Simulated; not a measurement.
## ZnO (P6_3mc): the host for defect calculations

Before any defect goes in: ZnO (P6_3mc) at rest, and how it screens a charge.

Calculated with an electronic-structure code; plane-wave PAW DFT, PBEsol; relaxation of the host's cell and atoms, in the first sound run; inputs show where later runs differ.

Most raw output is cut from this account.

## 1. Set-up

The structure is hexagonal, space group P6_3mc (No. 186). The conventional cell has a = 3.237 Å, b = 3.237 Å, c = 5.222 Å, α = 90.00°, β = 90.00°, γ = 120.00°. Nearest to Zn lie 4 O at 1.97 to 1.98 Å. Nearest to O lie 4 Zn at 1.97 to 1.98 Å. Farther neighbours and most contacts between anions are not listed.

## 2. Host cell relaxation

Cell and atoms are relaxed together, until forces and stress fall under their thresholds.

Contents of cell/input.yaml:

```yaml
crystal:
  lattice:
    - [3.237351, 0.0, 0.0]
    - [-1.6186755, 2.8036282, 0.0]
    - [0.0, 0.0, 5.2220613]
  atoms:
    - { symbol: Zn, position: [0.66666667, 0.33333333, 0.5005917] }
    - { symbol: Zn, position: [0.33333333, 0.66666667, 0.0005917] }
    - { symbol: O, position: [0.66666667, 0.33333333, 0.8797183] }
    - { symbol: O, position: [0.33333333, 0.66666667, 0.3797183] }
basis:
  ecutwfc: 420
  xc_grid: 2
hamiltonian:
  xc: pbesol
kpoints:
  mp_grid: { grid: [10, 10, 6] }
scf:
  occupations: { method: fixed }
  max_iter: 100
relax:
  f_tol: 0.005
  max_steps: 60
  cell: {}
output:
  forces: true
  stress: true
checkpoint:
  write: "../cell.run"
  compress: false
  write_wavefunctions: false
  write_every: 100000
```

Run with:

```
> dft run input.yaml --threads 32 --pin off --max-ram 131891MiB --backend cpu --events-out ev --progress --plain --runs-dir out
```

It took 1.2 s on 32 threads of Arm Neoverse V2, shared host; peak memory 0.33 GiB.

Step by step:

```csv
step,energy less that of the first step (eV),largest force component (eV/Å),pressure (GPa),volume (Å³)
1,0.0000,0.0005,-0.87,47.40
2,-0.0013,0.0003,-0.41,47.25
3,-0.0020,0.0014,0.00,47.12
4*,-0.0005,0.0013,-0.04,47.12
```

Relaxation steps marked * repeat the geometry before them on a plane-wave basis chosen anew for their cell, so energy and pressure can jump there.

The run keeps the 12 symmetry operations that it works with, so distortions that break them were not tested.

| conventional cell, symmetrised | before | after | change |
| --- | --- | --- | --- |
| a (Å) | 3.237 | 3.230 | -0.2 % |
| b (Å) | 3.237 | 3.230 | -0.2 % |
| c (Å) | 5.222 | 5.214 | -0.2 % |
| volume (Å³/atom) | 11.85 | 11.78 | -0.6 % |

The relaxed structure:

```xyz
4
Lattice="3.2305 0.0000 0.0000 -1.6152 2.7977 0.0000 0.0000 0.0000 5.2140" Properties=species:S:1:pos:R:3 pbc="T T T"
Zn    1.6152    0.9325    2.6104
Zn    0.0000    1.8651    0.0033
O     1.6152    0.9325    4.5866
O     0.0000    1.8651    1.9796
```

This step gave:

* pressure: -0.03515 GPa

The cell shrank by 0.6 % in volume.

## 3. Dielectric tensors of the host

The response to a uniform electric field gives the electronic dielectric tensor.

This step: plane-wave PAW DFPT, PBEsol; dielectric tensors, Born charges and zone-centre modes of the host.

Contents of eps/input.yaml:

```yaml
crystal:
  lattice:
    - [3.2304609504, 0.0, 0.0]
    - [-1.6152304752, 2.797661249, 0.0]
    - [0.0, 0.0, 5.2140440478]
  atoms:
    - { symbol: Zn, position: [0.6666666667, 0.3333333333, 0.5006435836] }
    - { symbol: Zn, position: [0.3333333333, 0.6666666667, 0.0006435836] }
    - { symbol: O, position: [0.6666666667, 0.3333333333, 0.8796664164] }
    - { symbol: O, position: [0.3333333333, 0.6666666667, 0.3796664164] }
basis:
  ecutwfc: 420
hamiltonian:
  xc: pbesol
kpoints:
  mp_grid: { grid: [9, 9, 5] }
scf:
  occupations: { method: fixed }
  max_iter: 100
phonons:
  method: dfpt
  dielectric: true
  rigid_motions: translations
```

Elapsed: 11 s, on 32 threads; peak memory 1.3 GiB; 4 min of CPU time.

Electronic dielectric tensor:

```
5.30 0.00 0.00
0.00 5.30 0.00
0.00 0.00 5.35
```

Static dielectric tensor:

```
10.12  0.00  0.00
 0.00 10.12  0.00
 0.00  0.00 10.98
```

The principal values of the electronic dielectric tensor are 5.30, 5.30 and 5.35. The principal values of the static dielectric tensor are 10.12, 10.12 and 10.98.

## 4. Defect free supercell relaxed in its symmetry

This cell, the one that will hold the defects, is built from the relaxed host. Its coarser k-points can move the atoms a little, so it is relaxed from the symmetric sites, as the reference for the test of stability.

This step: plane-wave PAW DFT, PBEsol; relaxation of the defect-free supercell in its symmetry.

System of this step: ZnO (P6_3mc). The cell holds 128 atoms: 64 Zn and 64 O. Cell: a = 15.296 Å, b = 15.296 Å, c = 12.267 Å, α = 125.4°, β = 125.4°, γ = 94.0°.

Contents of pristine.symmetric/input.yaml:

```yaml
crystal:
  lattice:
    - [-9.6913828512, 5.5953224979, 10.4280880956]
    - [9.6913828512, -5.5953224979, 10.4280880956]
    - [3.2304609504, 5.5953224979, -10.4280880956]
  atoms:
    - { symbol: Zn, position: [0.2084942292, 0.0418275626, 0.0] }
    - { symbol: Zn, position: [0.2084942292, 0.2918275626, 0.25] }
    - { symbol: Zn, position: [0.4584942292, 0.0418275626, 0.25] }
    - { symbol: Zn, position: [0.4584942292, 0.2918275626, 0.0] }
    - { symbol: Zn, position: [0.1668275626, 0.0834942292, 0.25] }
    - { symbol: Zn, position: [0.1668275626, 0.3334942292, 0.0] }
    - { symbol: Zn, position: [0.4168275626, 0.0834942292, 0.0] }
    - { symbol: Zn, position: [0.4168275626, 0.3334942292, 0.25] }
    - { symbol: O, position: [0.0532499374, 0.1365832708, 0.25] }
    - { symbol: O, position: [0.0532499374, 0.3865832708, 0.0] }
    - { symbol: O, position: [0.3032499374, 0.1365832708, 0.0] }
    - { symbol: O, position: [0.3032499374, 0.3865832708, 0.25] }
    - { symbol: O, position: [0.0115832708, 0.1782499374, 0.0] }
    - { symbol: O, position: [0.0115832708, 0.4282499374, 0.25] }
    - { symbol: O, position: [0.2615832708, 0.1782499374, 0.25] }
    - { symbol: O, position: [0.2615832708, 0.4282499374, 0.0] }
    - { symbol: Zn, position: [0.2084942292, 0.0418275626, 0.5] }
    - { symbol: Zn, position: [0.2084942292, 0.2918275626, 0.75] }
    - { symbol: Zn, position: [0.4584942292, 0.0418275626, 0.75] }
    - { symbol: Zn, position: [0.4584942292, 0.2918275626, 0.5] }
    - { symbol: Zn, position: [0.1668275626, 0.0834942292, 0.75] }
    - { symbol: Zn, position: [0.1668275626, 0.3334942292, 0.5] }
    - { symbol: Zn, position: [0.4168275626, 0.0834942292, 0.5] }
    - { symbol: Zn, position: [0.4168275626, 0.3334942292, 0.75] }
    - { symbol: O, position: [0.0532499374, 0.1365832708, 0.75] }
    - { symbol: O, position: [0.0532499374, 0.3865832708, 0.5] }
    - { symbol: O, position: [0.3032499374, 0.1365832708, 0.5] }
    - { symbol: O, position: [0.3032499374, 0.3865832708, 0.75] }
    - { symbol: O, position: [0.0115832708, 0.1782499374, 0.5] }
    - { symbol: O, position: [0.0115832708, 0.4282499374, 0.75] }
[... 92 atom lines left out ...]
    - { symbol: O, position: [0.8032499374, 0.6365832708, 0.5] }
    - { symbol: O, position: [0.8032499374, 0.8865832708, 0.75] }
    - { symbol: O, position: [0.5115832708, 0.6782499374, 0.5] }
    - { symbol: O, position: [0.5115832708, 0.9282499374, 0.75] }
    - { symbol: O, position: [0.7615832708, 0.6782499374, 0.75] }
    - { symbol: O, position: [0.7615832708, 0.9282499374, 0.5] }
basis:
  ecutwfc: 420
  xc_grid: 2
hamiltonian:
  xc: pbesol
kpoints:
  mp_grid: { grid: [1, 1, 1] }
scf:
  occupations: { method: fermi_dirac, width: 0.01 }
  max_iter: 100
  lower_state_search: "off"
output:
  forces: true
relax:
  f_tol: 0.015
  max_steps: 60
  escape_saddle: false
checkpoint:
  write: "../pristine.symmetric.run"
  compress: false
  write_wavefunctions: false
  write_every: 100000
```

Run with:

```
> dft run input.yaml --threads 32 --pin off --max-ram 131891MiB --backend cuda --events-out ev --progress --plain --runs-dir out
```

Elapsed: 2.3 s, on 1 × NVIDIA GB200 with 32 threads; peak memory 1.5 GiB.

Hardly anything moved in the relaxation; the energy changed by under 0.2 meV an atom.

## 5. Defect free supercell relaxed from displaced atoms

This step: plane-wave PAW DFT, PBEsol; relaxation of the defect-free supercell from random displacements, a test of the host's stability.

pristine.rattled/input.yaml, as its differences from pristine.symmetric/input.yaml of step 4:

```diff
@@ -58,6 +58,6 @@
   f_tol: 0.015
-  max_steps: 60
-  escape_saddle: false
+  max_steps: 120
+  random_displacement: { amplitude: 0.06, seed: 9469 }
 checkpoint:
-  write: "../pristine.symmetric.run"
+  write: "../pristine.rattled.run"
   compress: false
```

Wall time 4.2 s (1 × NVIDIA GB200 with 32 threads); peak memory 1.5 GiB.

Step by step:

```
step  energy less that of the first step (eV)  largest force component (eV/Å)
   1                                   0.0000                          1.2277
   2                                  -1.2919                          0.7935
   3                                  -2.3770                          0.0256
   4                                  -2.3770                          0.0255
   5                                  -2.3786                          0.0011
```

The relaxation ends 19 meV an atom lower than the displaced start, with a largest force component of 0.0011 eV/Å.

## 6. Host on a dense mesh

This step: plane-wave PAW DFT, PBEsol; single point of the defect-free host, a test of the k-point sampling.

System of this step: ZnO (P6_3mc). The structure is hexagonal, space group P6_3mc (No. 186). Conventional cell: a = 3.230 Å, b = 3.230 Å, c = 5.214 Å, α = 90.00°, β = 90.00°, γ = 120.00°. Nearest to Zn lie 4 O at 1.97 to 1.98 Å. O has 4 Zn at 1.97 to 1.98 Å nearest. Farther neighbours and most contacts between anions are not listed.

Contents of dense/input.yaml:

```yaml
crystal:
  lattice:
    - [3.2304609504, 0.0, 0.0]
    - [-1.6152304752, 2.797661249, 0.0]
    - [0.0, 0.0, 5.2140440478]
  atoms:
    - { symbol: Zn, position: [0.6666666667, 0.3333333333, 0.5006435836] }
    - { symbol: Zn, position: [0.3333333333, 0.6666666667, 0.0006435836] }
    - { symbol: O, position: [0.6666666667, 0.3333333333, 0.8796664164] }
    - { symbol: O, position: [0.3333333333, 0.6666666667, 0.3796664164] }
basis:
  ecutwfc: 420
  xc_grid: 2
hamiltonian:
  xc: pbesol
kpoints:
  mp_grid: { grid: [10, 10, 6] }
scf:
  occupations: { method: fermi_dirac, width: 0.01 }
  max_iter: 100
  lower_state_search: "off"
checkpoint:
  write: "../dense.run"
  compress: false
  write_wavefunctions: false
  write_every: 100000
```

Run with:

```
> dft run input.yaml --threads 32 --pin off --max-ram 131891MiB --backend cpu --events-out ev --progress --plain --runs-dir out
```

It took 0.38 s on 32 threads; peak memory 0.23 GiB; 6.5 s of CPU time.

## 7. Defect free supercell at the zone centre

The supercell is run at the zone centre, to see how far that sampling misses the dense mesh.

System of this step: ZnO (P6_3mc). The cell holds 128 atoms: 64 Zn and 64 O. Cell: a = 15.296 Å, b = 15.296 Å, c = 12.267 Å, α = 125.4°, β = 125.4°, γ = 94.0°.

pristine.sampling_gamma/input.yaml, as its differences from pristine.rattled/input.yaml of step 5:

```diff
@@ -54,10 +54,4 @@
   lower_state_search: "off"
-output:
-  forces: true
-relax:
-  f_tol: 0.015
-  max_steps: 120
-  random_displacement: { amplitude: 0.06, seed: 9469 }
 checkpoint:
-  write: "../pristine.rattled.run"
+  write: "../pristine.sampling_gamma.run"
   compress: false
```

Run with:

```
> dft run input.yaml --threads 32 --pin off --max-ram 131891MiB --backend cuda --events-out ev --progress --plain --runs-dir out
```

Run time: 1.8 s. Hardware: 1 × NVIDIA GB200 with 32 threads; peak memory 1.4 GiB.

## 8. Summary of results

```
primitive cell vectors, lengths                                      : 3.230, 3.230, 5.214 Å
electronic dielectric constant                                       : principal values (5.30, 5.30, 5.35)
static dielectric constant                                           : principal values (10.12, 10.12, 10.98)
gap on the k-mesh of the response run (PBEsol)                       : 0.70 eV
supercell relaxed in its symmetry less the displaced and relaxed one : 0.001 eV
energy an atom at the zone centre alone less that on the dense mesh  : 0.009 eV
```

Step 5: The energy fell by 2.379 eV from the randomly displaced start; the atoms end within 0.005 Å of the sites as typed, once the mean shift is taken out. The displaced cell ends within 0.01 eV of the symmetric one relaxed in its symmetry, so no lower structure shows in this supercell. The k-mesh can miss the band edges, so this gap is an upper bound at this level. All at zero temperature.

[Logs are printed without paths, hosts, clocks, repeated set-up lines and the standing remarks that a program may print on its own settings, such as how far it seeks lower states.]

[Hosts, paths, dates, database ids (printed as entryN), source tags and the programs' standing remarks are cut or masked in the printed files.]

[Runs of the host that timed out are not shown.]

[For some hosts the program warned that the k-mesh of the response run may be too coarse for force constants and the static dielectric constant; such warnings are not always shown.]

[The program warned that the k-mesh of a response run behind this text may be too coarse: force constants, and the static dielectric constant and all else formed from them, are not shown converged.]
